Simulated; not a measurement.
# Charge state −1 of Hf_Sr in SrO (Fm-3m)

Aim: the structure, spin and electronic states of Hf_Sr in SrO (Fm-3m) with charge −1. The model is a cell of 54 host atoms with 1 Sr taken out and 1 Hf put in.

Program: an electronic-structure code. Level of theory: plane-wave PAW DFT, r2SCAN; relaxation and single points of a defect supercell at fixed charge in a uniform background. Results are calculated unless marked as measured.

### Step 1. The structure

The cell holds 54 atoms: 26 Sr, 27 O and 1 Hf. Its edges and angles: a = 10.947 Å, b = 10.947 Å, c = 10.947 Å, α = 60.0°, β = 60.0°, γ = 60.0°. It derives from SrO (space group Fm-3m). Nearest the centre at fractional (0.500, 0.500, 0.500): Hf27 at 0.00 Å, O30 at 2.58 Å, O36 at 2.58 Å, O52 at 2.58 Å, O48 at 2.58 Å, O46 at 2.58 Å, O34 at 2.58 Å, Sr11 at 3.65 Å. The cell carries charge −1.

Structure file:

```xyz
54
Lattice="0.0000 7.7404 7.7404 7.7404 0.0000 7.7404 7.7404 7.7404 0.0000" Properties=species:S:1:pos:R:3 pbc="T T T"
Sr    2.5801    2.5801    2.5801
O     0.0000    0.0000    0.0000
Sr    5.1603    5.1603    2.5801
O     2.5801    2.5801    0.0000
Sr    7.7404    7.7404    2.5801
O     5.1603    5.1603    0.0000
Sr    5.1603    2.5801    5.1603
O     2.5801    0.0000    2.5801
Sr    7.7404    5.1603    5.1603
O     5.1603    2.5801    2.5801
Sr   10.3205    7.7404    5.1603
O     7.7404    5.1603    2.5801
Sr    7.7404    2.5801    7.7404
O     5.1603    0.0000    5.1603
Sr   10.3205    5.1603    7.7404
O     7.7404    2.5801    5.1603
Sr   12.9007    7.7404    7.7404
O    10.3205    5.1603    5.1603
Sr    2.5801    5.1603    5.1603
O     0.0000    2.5801    2.5801
Sr    5.1603    7.7404    5.1603
O     2.5801    5.1603    2.5801
Sr    7.7404   10.3205    5.1603
O     5.1603    7.7404    2.5801
Sr    5.1603    5.1603    7.7404
O     2.5801    2.5801    5.1603
Hf    7.7404    7.7404    7.7404
O     5.1603    5.1603    5.1603
Sr   10.3205   10.3205    7.7404
O     7.7404    7.7404    5.1603
Sr    7.7404    5.1603   10.3205
O     5.1603    2.5801    7.7404
Sr   10.3205    7.7404   10.3205
O     7.7404    5.1603    7.7404
Sr   12.9007   10.3205   10.3205
O    10.3205    7.7404    7.7404
Sr    2.5801    7.7404    7.7404
O     0.0000    5.1603    5.1603
Sr    5.1603   10.3205    7.7404
O     2.5801    7.7404    5.1603
Sr    7.7404   12.9007    7.7404
O     5.1603   10.3205    5.1603
Sr    5.1603    7.7404   10.3205
O     2.5801    5.1603    7.7404
Sr    7.7404   10.3205   10.3205
O     5.1603    7.7404    7.7404
Sr   10.3205   12.9007   10.3205
O     7.7404   10.3205    7.7404
Sr    7.7404    7.7404   12.9007
O     5.1603    5.1603   10.3205
Sr   10.3205   10.3205   12.9007
O     7.7404    7.7404   10.3205
Sr   12.9007   12.9007   12.9007
O    10.3205   10.3205   10.3205
```

Known beforehand: the electronic dielectric constant, 3.86, and the static one, 21.43, computed on the host (DFPT, PBEsol, on the r2SCAN cell), and a cell off the functional's own equilibrium shifts the ionic part.

The cell's shortest repeat is 10.9 Å.

The total moment is held at 1 μB.

### Step 2. Relaxing the atoms, r2SCAN

Random displacements of about 0.05 Å break the site symmetry at the start, so that the relaxation can reach a distorted minimum if there is one. Forces are taken at one point at (¼, ¼, ¼). The cell holds 1 electron more than the neutral one, with a uniform background that keeps it neutral on the whole. The electron count is odd, so at least one spin is unpaired; this run locks the moment at 1 μB.

Input file qm1_M1.relax/input.yaml:

```yaml
crystal:
  lattice:
    - [0.0, 2.58013597, 2.58013597]
    - [2.58013597, 0.0, 2.58013597]
    - [2.58013597, 2.58013597, 0.0]
  atoms:
    - { symbol: Sr, position: [0.5, 0.5, 0.5] }
    - { symbol: O, position: [0.0, 0.0, 0.0] }
  supercell: [3, 3, 3]
  defects: [{ substitution: { at: 26, symbol: Hf } }]
total_charge: -1
basis:
  ecutwfc: 500
  xc_grid: 2
hamiltonian:
  xc: r2scan
  pseudopotentials: { kind: paw, paw: { folder: soft_1 } }
kpoints:
  mp_grid: { grid: [1, 1, 1], shift: [0.25, 0.25, 0.25] }
magnetization:
  spin_polarized: true
  initial_magnetization: 1
  spin_locking: { lock_magnetization: hard }
scf:
  occupations: { method: fixed }
  max_iter: 100
output:
  forces: true
  charged_corrections: { epsilon: 3.86, static_epsilon: 21.43 }
relax:
  f_tol: 0.02
  max_steps: 80
  random_displacement: { amplitude: 0.05, seed: 6688 }
checkpoint:
  write: "../qm1_M1.relax.run"
  compress: false
  write_wavefunctions: true
  write_every: 100000
```

Launch:

```sh
$ dft run input.yaml --threads 4 --pin off --max-ram 15073MiB --backend cpu --events-out ev --progress --plain --runs-dir out
```

Numbers of over 12 decimals in the logs are rounded to 6 here.

The log of the run:

```text
[... repeated set-up lines and file paths are left out, and long positions are rounded to six places ...]
Warning: This run holds its total moment fixed (magnetization.spin_locking.lock_magnetization: hard) and mixes its density by anderson or broyden (scf.mixing.algorithm, typed or taken by auto). [...]
Engine: dft, x86_64-unknown-linux-gnu
Pseudopotentials: kind: paw
Pseudopotential: Sr, paw, valence charge 10, recommended cutoff 500 eV (meta_gga), soft_1/Sr.paw
Pseudopotential: O, paw, valence charge 6, recommended cutoff 500 eV (meta_gga), soft_1/O.paw
Pseudopotential: Hf, paw, valence charge 26, recommended cutoff 500 eV (meta_gga), soft_1/Hf.paw
Functional definition: r2SCAN
  parameter k0 = 0.174
  parameter k1 = 0.065
  parameter a1 = 4.9479
  exchange = r2scan_x(k0 = k0, k1 = k1, a1 = a1)
  correlation = r2scan_c
Crystal: 54 atoms, lattice volume = 927.516 Å³
Basis set: ecut = 500 eV, 23505 PW (Γ), exchange–correlation on 160×160×160 points (8 copies of the dense FFT grid, shifted against one another)
Bands: 279, of which v1, the nominal top of the filled ones, is band 225 counted from 1 (224 counted from 0)
Symmetry: 1 space group operations
k-points: 1
Non-local potential: Sr, projectors of the file, l = 0: 3, l = 1: 2, l = 2: 2
Non-local potential: O, projectors of the file, l = 0: 2, l = 1: 2, l = 2: 1
Non-local potential: Hf, projectors of the file, l = 0: 3, l = 1: 2, l = 2: 2, l = 3: 3
PAW form: soft (Blöchl's): semilocal exchange-correlation on the pseudo side does not see the compensation charge
PAW frozen core: Sr, regenerated for the run's functional (the file was generated under x = pbe(κ = 0.804, μ = 0.219515), c = pbe(β = 0.066725))
PAW frozen core: O, regenerated for the run's functional (the file was generated under x = pbe(κ = 0.804, μ = 0.219515), c = pbe(β = 0.066725))
PAW frozen core: Hf, regenerated for the run's functional (the file was generated under x = pbe(κ = 0.804, μ = 0.219515), c = pbe(β = 0.066725))
PAW one-centre angular grid: Sr, 302 points (default); XC on 160 Gauss nodes
PAW one-centre angular grid: O, 302 points (default); XC on 160 Gauss nodes
PAW one-centre angular grid: Hf, 974 points (default); XC on 224 Gauss nodes
Initial density: superposition of atomic densities (chi_scale 0.1, normalization cell, long waves kept (reshape's long-wave potential 0.10 eV rms))
Starting moments: Σ|m| = 1 μB on 54 of 54 sites
Initial wavefunctions: pseudopotential atomic-orbital guess
Functional: x = r2scan, c = r2scan; τ floored in thin density (d = 2e-4 eV/Å³)
SCF iter   1: F=—  HF=-123595.968615 eV  |F-HF|=—  |Δ(HF+E_count)|=         —  Δρ=4.23e-2 (↑4.23e-2 ↓4.15e-2)  dr2=5.15e1  dr2_τ=5.07e-1  dr2_m=5.13e-2  M=1.000 μB ∫|m|=1.022 μB  β_m=1.20  ethr=3.10e-3  ⟨swp⟩=8.0  Hψ=1998  notcnv=0  defer=104
preconditioner: auto → Resta (q_TF=auto, 2.418 Å⁻¹)  ε∞=3.4  [insulator: Δε(μ)=0.007 eV  Ē_g=15.622 eV  n_scr=228 (ndim 8)  ℏωp=24.0 eV  f_vac=0.000  ε∞_Penn≈3.4]
spin=Collinear: Resta preconditioning applied to the charge; magnetization (m = ρ↑ − ρ↓) channel mixes plain (no charge-response kernel on spin).
SCF iter   2: F=—  HF=-123591.429308 eV  |F-HF|=—  |Δ(HF+E_count)|=    4.54e0  Δρ=1.61e-2 (↑1.59e-2 ↓1.61e-2)  dr2=9.11e0  dr2_τ=2.19e-1  dr2_m=4.53e-3  M=1.000 μB ∫|m|=1.253 μB  β_m=1.20  ethr=3.10e-3  ⟨swp⟩=4.5  Hψ=1057  notcnv=0  defer=99  κ⁻¹=1.0e0(r=1)
SCF iter   3: F=—  HF=-123591.926882 eV  |F-HF|=—  |Δ(HF+E_count)|=   4.98e-1  Δρ=1.05e-2 (↑1.05e-2 ↓1.03e-2)  dr2=4.35e0  dr2_τ=4.19e-2  dr2_m=3.98e-2  M=1.000 μB ∫|m|=1.885 μB  β_m=1.20  ethr=2.03e-3  ⟨swp⟩=2.5  Hψ=610  notcnv=0  defer=102  κ⁻¹=3.7e-2(r=2)
SCF iter   4: F=—  HF=-123593.221376 eV  |F-HF|=—  |Δ(HF+E_count)|=    1.29e0  Δρ=5.89e-3 (↑5.58e-3 ↓5.89e-3)  dr2=1.58e0  dr2_τ=1.02e-2  dr2_m=2.09e-2  M=1.000 μB ∫|m|=2.271 μB  β_m=1.20  ethr=9.69e-4  ⟨swp⟩=6.0  Hψ=956  notcnv=0  defer=102  κ⁻¹=1.2e-2(r=3)
SCF iter   5: F=—  HF=-123593.563338 eV  |F-HF|=—  |Δ(HF+E_count)|=   3.42e-1  Δρ=3.46e-3 (↑3.46e-3 ↓3.11e-3)  dr2=5.52e-1  dr2_τ=1.66e-2  dr2_m=1.71e-2  M=1.000 μB ∫|m|=2.073 μB  β_m=1.20  ethr=3.51e-4  ⟨swp⟩=5.5  Hψ=1081  notcnv=0  defer=104  κ⁻¹=1.1e-2(r=4)
SCF iter   6: F=—  HF=-123593.618400 eV  |F-HF|=—  |Δ(HF+E_count)|=   5.51e-2  Δρ=2.23e-3 (↑2.23e-3 ↓2.12e-3)  dr2=2.07e-1  dr2_τ=2.81e-3  dr2_m=5.35e-3  M=1.000 μB ∫|m|=2.123 μB  β_m=1.20  ethr=1.23e-4  ⟨swp⟩=5.0  Hψ=788  notcnv=0  defer=105  κ⁻¹=1.1e-3(r=5)
SCF iter   7: F=—  HF=-123593.651161 eV  |F-HF|=—  |Δ(HF+E_count)|=   3.28e-2  Δρ=1.12e-3 (↑1.12e-3 ↓1.10e-3)  dr2=3.72e-2  dr2_τ=6.24e-4  dr2_m=1.85e-3  M=1.000 μB ∫|m|=2.071 μB  β_m=1.20  ethr=4.62e-5  ⟨swp⟩=7.0  Hψ=941  notcnv=0  defer=105  κ⁻¹=2.6e-4(r=6)
SCF iter   8: F=—  HF=-123593.670637 eV  |F-HF|=—  |Δ(HF+E_count)|=   1.95e-2  Δρ=7.06e-4 (↑7.06e-4 ↓7.03e-4)  dr2=3.02e-2  dr2_τ=2.90e-4  dr2_m=1.03e-3  M=1.000 μB ∫|m|=2.055 μB  β_m=1.20  ethr=8.29e-6  ⟨swp⟩=6.5  Hψ=1017  notcnv=0  defer=105  κ⁻¹=1.2e-4(r=7)
SCF iter   9: F=—  HF=-123593.680388 eV  |F-HF|=—  |Δ(HF+E_count)|=   9.75e-3  Δρ=4.37e-4 (↑3.29e-4 ↓4.37e-4)  dr2=7.96e-3  dr2_τ=7.85e-5  dr2_m=3.62e-4  M=1.000 μB ∫|m|=2.043 μB  β_m=1.20  ethr=6.72e-6  ⟨swp⟩=6.5  Hψ=1009  notcnv=0  defer=105  κ⁻¹=1.9e-5(r=8)
SCF iter  10: F=—  HF=-123593.684673 eV  |F-HF|=—  |Δ(HF+E_count)|=   4.29e-3  Δρ=3.55e-4 (↑2.75e-4 ↓3.55e-4)  dr2=4.01e-3  dr2_τ=4.16e-5  dr2_m=2.59e-4  M=1.000 μB ∫|m|=2.039 μB  β_m=1.20  ethr=1.77e-6  ⟨swp⟩=5.0  Hψ=1031  notcnv=0  defer=105  κ⁻¹=6.3e-5(r=8)
SCF iter  11: F=—  HF=-123593.687582 eV  |F-HF|=—  |Δ(HF+E_count)|=   2.91e-3  Δρ=3.00e-4 (↑2.36e-4 ↓3.00e-4)  dr2=3.33e-3  dr2_τ=3.17e-5  dr2_m=1.86e-4  M=1.000 μB ∫|m|=2.051 μB  β_m=1.20  ethr=8.93e-7  ⟨swp⟩=5.5  Hψ=1095  notcnv=0  defer=105  κ⁻¹=3.4e-5(r=8)
SCF iter  12: F=—  HF=-123593.690228 eV  |F-HF|=—  |Δ(HF+E_count)|=   2.65e-3  Δρ=2.39e-4 (↑2.17e-4 ↓2.39e-4)  dr2=1.96e-3  dr2_τ=1.79e-5  dr2_m=1.43e-4  M=1.000 μB ∫|m|=2.065 μB  β_m=1.20  ethr=7.43e-7  ⟨swp⟩=5.0  Hψ=1027  notcnv=0  defer=105  κ⁻¹=2.3e-5(r=8)
SCF iter  13: F=—  HF=-123593.693320 eV  |F-HF|=—  |Δ(HF+E_count)|=   3.09e-3  Δρ=2.04e-4 (↑2.04e-4 ↓1.62e-4)  dr2=9.15e-4  dr2_τ=1.09e-5  dr2_m=1.06e-4  M=1.000 μB ∫|m|=2.087 μB  β_m=1.20  ethr=4.36e-7  ⟨swp⟩=7.0  Hψ=1099  notcnv=0  defer=105  κ⁻¹=7.5e-5(r=8)
SCF iter  14: F=—  HF=-123593.694408 eV  |F-HF|=—  |Δ(HF+E_count)|=   1.09e-3  Δρ=1.69e-4 (↑1.66e-4 ↓1.69e-4)  dr2=6.44e-4  dr2_τ=1.01e-5  dr2_m=1.14e-4  M=1.000 μB ∫|m|=2.095 μB  β_m=1.20  ethr=2.04e-7  ⟨swp⟩=6.0  Hψ=1193  notcnv=0  defer=105  κ⁻¹=6.4e-5(r=8)
[...]
SCF iter   1: F=—  HF=-123595.580823 eV  |F-HF|=—  |Δ(HF+E_count)|=         —  Δρ=1.84e-5 (↑1.82e-5 ↓1.84e-5)  dr2=1.23e-5  dr2_τ=2.45e-5  dr2_m=4.68e-8  M=1.000 μB ∫|m|=1.292 μB  β_m=1.20  ethr=2.81e-8  ⟨swp⟩=5.0  Hψ=1175  notcnv=0  defer=105
SCF iter   2: F=—  HF=-123595.582572 eV  |F-HF|=—  |Δ(HF+E_count)|=   1.75e-3  Δρ=1.14e-5 (↑1.07e-5 ↓1.14e-5)  dr2=4.95e-6  dr2_τ=5.34e-8  dr2_m=1.19e-8  M=1.000 μB ∫|m|=1.292 μB  β_m=1.20  ethr=2.74e-9  ⟨swp⟩=2.0  Hψ=1049  notcnv=0  defer=92  κ⁻¹=1.0e0(r=1)
SCF iter   3: F=—  HF=-123595.582571 eV  |F-HF|=—  |Δ(HF+E_count)|=   7.83e-7  Δρ=6.67e-6 (↑6.42e-6 ↓6.67e-6)  dr2=1.72e-6  dr2_τ=1.66e-8  dr2_m=1.16e-9  M=1.000 μB ∫|m|=1.292 μB  β_m=1.20  ethr=1.10e-9  ⟨swp⟩=2.0  Hψ=861  notcnv=0  defer=92  κ⁻¹=3.9e-2(r=2)
SCF iter   4: F=—  HF=-123595.582571 eV  |F-HF|=—  |Δ(HF+E_count)|=   1.56e-7  Δρ=2.91e-6 (↑2.91e-6 ↓2.53e-6)  dr2=3.07e-7  dr2_τ=2.72e-9  dr2_m=1.16e-9  M=1.000 μB ∫|m|=1.292 μB  β_m=1.20  ethr=3.82e-10  ⟨swp⟩=2.0  Hψ=861  notcnv=0  defer=92  κ⁻¹=2.9e-3(r=3)
SCF iter   5: F=—  HF=-123595.582571 eV  |F-HF|=—  |Δ(HF+E_count)|=   5.85e-8  Δρ=1.11e-6 (↑1.11e-6 ↓1.04e-6)  dr2=3.96e-8  dr2_τ=5.00e-10  dr2_m=7.52e-10  M=1.000 μB ∫|m|=1.292 μB  β_m=1.20  ethr=2.23e-11  ⟨swp⟩=5.0  Hψ=1691  notcnv=0  κ⁻¹=6.1e-4(r=4)
SCF iter   6: F=-123595.582571 eV  HF=-123595.582571 eV  |F-HF|=3.39e-9  |Δ(HF+E_count)|=   1.47e-8  Δρ=5.86e-7 (↑5.13e-7 ↓5.86e-7)  dr2=1.46e-8  dr2_τ=1.07e-10  dr2_m=1.11e-10  M=1.000 μB ∫|m|=1.292 μB  ethr=8.82e-12  ⟨swp⟩=4.0  Hψ=1381  notcnv=0
SCF 11 converged in 6 iterations: F = -123595.582571 eV  dr2 = 1.46e-8
relax step  11: F+E_penalty+E_count = -123595.58257121 eV  Δ(F+E_penalty+E_count) = -1.226e-5 eV  max|allowed force component| = 1.311e-3 eV/Å  Δτ_max = 0.0005 Å  (6 SCF iters, accepted)
NSCF: frozen V_eff on 1 k-points
the band table was solved once a step of the walk had ended and its energy, with any forces and stress, was formed, with the checks that follow a solve (2945 applications of the Hamiltonian). They found nothing against the state; [...]
iter 1 solved again at ethr=3.27e-12 eV; its pass at ethr=3.10e-3 eV (dr2=1.47e-8 eV) is discarded
SCF iter   1: F=—  HF=-123595.582571 eV  |F-HF|=—  |Δ(HF+E_count)|=         —  Δρ=5.87e-7 (↑5.12e-7 ↓5.87e-7)  dr2=1.46e-8  dr2_τ=1.08e-10  dr2_m=1.13e-10  M=1.000 μB ∫|m|=1.292 μB  β_m=1.20  ethr=3.27e-12  ⟨swp⟩=2.0  Hψ=1888  notcnv=0
SCF iter   2: F=-123595.582571 eV  HF=-123595.582571 eV  |F-HF|=2.12e-9  |Δ(HF+E_count)|=  2.76e-10  Δρ=4.38e-7 (↑4.01e-7 ↓4.38e-7)  dr2=9.20e-9  dr2_τ=5.88e-11  dr2_m=1.90e-11  M=1.000 μB ∫|m|=1.292 μB  ethr=3.24e-12  ⟨swp⟩=3.0  Hψ=1018  notcnv=0
SCF 12 converged in 2 iterations: F = -123595.582571 eV  dr2 = 9.20e-9
NSCF: frozen V_eff on 1 k-points
the band table was solved once a step of the walk had ended and its energy, with any forces and stress, was formed, with the checks that follow a solve (1971 applications of the Hamiltonian). They found nothing against the state; [...]
SCF converged after 2 iterations
Stability not checked: this state was not tested for a lower state beside it, because the mixer in use, unlike msr1, does not test its closes by its own steps (another_mixer; see scf.mixing.algorithm and scf.lower_state_search)
Magnetization: 1.0000 μB (225.0000 up, 224.0000 down)
Absolute magnetization: 1.2877 μB (∫|ρ↑−ρ↓|, with the PAW one-centre terms)
Spin contamination: 0.0436 ħ² per cell (⟨S²⟩ above its minimum at these occupations)
Per-site moments (μB) at R_I (Å): [(0.00593689, 1.059798), (-0.00261217, 1.053274), (0.00656849, 1.062314), [... 51 left out ...]
Free energy (F): -123595.582571 eV
Harris-Foulkes:  -123595.582571 eV  (|F-HF|=2.12e-9)
Internal energy: -123595.582571 eV  (E = F + TS)
E sigma→0 (E₀):  -123595.582571 eV
Fermi energy:    11.781731 (↑ 11.744837, ↓ 11.781731) eV
--- Per-component energies (eV) ---
  E_band       = -2049.237169
  E_kinetic    = 11128.761229
  E_local      = -33735.235923  (includes V_loc(G=0)·N_el)
  E_nonlocal   = 7493.105035
  E_hartree    = 11294.573349
  E_xc         = -6517.440001
  E_vxc        = -7559.567823  (∫ρ·V_xc dr)
  E_paw        = -82668.911461  (= ΣΔE_a)
  E_vpaw       = -2396.971321  (= ΣTr[D̂ρ^β])
  E_aug_tail   = 0.007455  (compensation charges beyond the density's cutoff)
  E_vtau       = 431.517780  (kinetic-family band-sum trace: ∫τ·v_τ [+ j·A + Jᵃ·Aᵃ] dr)
  E_ewald      = -30586.104457
  E_core_change = -4.337797  (= ΣΔE_core)
  E_smearing   = -0.000000  (= −TS)
  E_closure    = 0.000000  (closes the sum)
  E_deformation_potential = -18.615052  (in the stress; not in F)
  Σ components = -123595.582571   (vs F -123595.582571, Δ=0.00e0)
--- Forces (eV/Å), atoms counted from 1 ---
  atom   1  Sr    -0.00019259    -0.00062414    -0.00044635
  atom   2  O     -0.00037981     0.00013821    -0.00007833
  [... 6 atoms left out ...]
  atom   9  Sr    -0.00001876    -0.00022438    -0.00108724
  [... 1 atom left out ...]
  atom  11  Sr    -0.00020212    -0.00003137    -0.00015507
  [... 3 atoms left out ...]
  atom  15  Sr    -0.00024354    -0.00069073    -0.00001152
  [... 11 atoms left out ...]
  atom  27  Hf     0.00120644    -0.00008753     0.00069293
  [... 2 atoms left out ...]
  atom  30  O     -0.00056539     0.00028567     0.00069533
  [... 3 atoms left out ...]
  atom  34  O     -0.00016475     0.00099250    -0.00033848
  [... 1 atom left out ...]
  atom  36  O     -0.00040046     0.00000002    -0.00023302
  [... 9 atoms left out ...]
  atom  46  O      0.00010368    -0.00019274    -0.00067494
  [... 1 atom left out ...]
  atom  48  O     -0.00060300    -0.00081077    -0.00041732
  [... 3 atoms left out ...]
  atom  52  O     -0.00017791     0.00024863    -0.00049678
  [... 2 atoms left out ...]
  max |Σ_I F_I| component: 3.62e-3 eV/Å
--- Charged-cell corrections in eV (Makov–Payne, q = -1.000 e, ε = 21.430) ---
  F (periodic)     = -123595.582571  (uncorrected; the corrections below are reported, never added to it)
  E_corr1          = +0.099502  (monopole, q²α_M/2εL)
  F Makov-Payne    = -123595.483069  (F + E_corr1; no measured alignment; for a localised charge, not one spread in a band: unchecked)
  no potential alignment in this run, which stands beside a crystal: run the host's input off dft write-host-input, and read the two finished runs by dft place-levels (neither reads a slab, a wire or a sheet, whose cell leaves a vacuum)
--- Band table (eV) ---
  k-point 0 ↑: bands = ["-54.1829", "-25.8716", "-25.8399", "-25.8011", [... 271 left out ...] "15.5220", "15.6481", "15.8388", "15.9178"]
  k-point 0 ↓: bands = ["-54.1651", "-25.8537", "-25.8182", "-25.7885", [... 271 left out ...] "15.5510", "15.6708", "15.8646", "15.9440"]
--- Relaxed structure (11 steps of the walk, 10 accepted, 0 SCFs on fresh bases) ---
  F+E_penalty+E_count = -123595.58257121 eV   max|allowed force component| = 1.311e-3 eV/Å
  atoms:
    - { symbol: Sr, position: [0.166644, 0.167423, 0.166862] }
    - { symbol: O, position: [-0.000242, 0.000558, -4.6989752393130783e-5] }
    [... 6 atoms left out ...]
    - { symbol: Sr, position: [0.167032, 0.501512, 0.500455] }
    [... 1 atom left out ...]
    - { symbol: Sr, position: [0.167390, 0.500629, 0.832273] }
    [... 3 atoms left out ...]
    - { symbol: Sr, position: [0.167872, 0.833056, 0.499520] }
    [... 11 atoms left out ...]
    - { symbol: Hf, position: [0.499717, 0.500632, 0.499937] }
    [... 2 atoms left out ...]
    - { symbol: O, position: [0.358313, 0.360037, 0.640565] }
    [... 3 atoms left out ...]
    - { symbol: O, position: [0.359255, 0.640383, 0.359397] }
    [... 1 atom left out ...]
    - { symbol: O, position: [0.359109, 0.641206, 0.641348] }
    [... 9 atoms left out ...]
    - { symbol: O, position: [0.640324, 0.359986, 0.358627] }
    [... 1 atom left out ...]
    - { symbol: O, position: [0.640238, 0.360887, 0.640417] }
    [... 3 atoms left out ...]
    - { symbol: O, position: [0.641039, 0.641298, 0.359323] }
    [... 2 atoms left out ...]
```

The job ended after 7.9 min (4 threads of Intel Xeon 6975P-C (Granite Rapids), shared host; peak memory 4.1 GiB).

Step by step:

```tsv
step	energy less that of the first step (eV)	largest force component (eV/Å)
1	0.0000	0.8051
2	-0.4422	0.9692
3	-1.2619	0.5553
4	-1.7289	0.3159
5	-1.8402	0.1653
6	-1.8811	0.0774
7	-1.8807	0.0602
8	-1.8844	0.0287
9	-1.8851	0.0107
10	-1.8852	0.0040
11	-1.8852	0.0013
```

Relaxation step 7 was tried and not accepted.

The atoms that moved most (Å, from the sites as typed, ahead of the random displacement, the mean shift of all atoms taken out):

```tsv
atom	dx	dy	dz	length
O48	0.006	-0.405	0.006	0.405
O34	-0.006	0.405	-0.005	0.405
O46	0.398	-0.006	0.000	0.398
O30	0.000	-0.006	0.397	0.397
O52	0.000	0.005	-0.397	0.397
O36	-0.397	0.006	0.000	0.397
Sr41	0.010	0.027	0.010	0.030
Sr13	-0.010	-0.026	-0.010	0.030
```

The largest force component ends at 0.0013 eV/Å, within the tolerance of 0.02 eV/Å. The energy fell by 1.89 eV, counted from the randomly displaced start.

Neighbours of Hf27 at the end:

```tsv
atom	distance (Å)
O48	2.175
O34	2.175
O46	2.182
O36	2.183
O52	2.183
O30	2.183
Sr9	3.634
Sr25	3.634
Sr45	3.634
Sr29	3.634
Sr39	3.635
Sr31	3.636
Sr23	3.636
Sr21	3.636
Sr33	3.636
Sr15	3.636
```

(Continued in part 2 of 2.)

[Logs are printed without paths, hosts, clocks, repeated set-up lines and the standing remarks that a program may print on its own settings, such as how far it seeks lower states.]

[Hosts, paths, dates, database ids (printed as entryN), source tags and the programs' standing remarks are cut or masked in the printed files.]

[A defect's name tells the site on which it was built; relaxed atoms can leave that site.]

[For some hosts the program warned that the k-mesh of the response run may be too coarse for force constants and the static dielectric constant; such warnings are not shown here.]
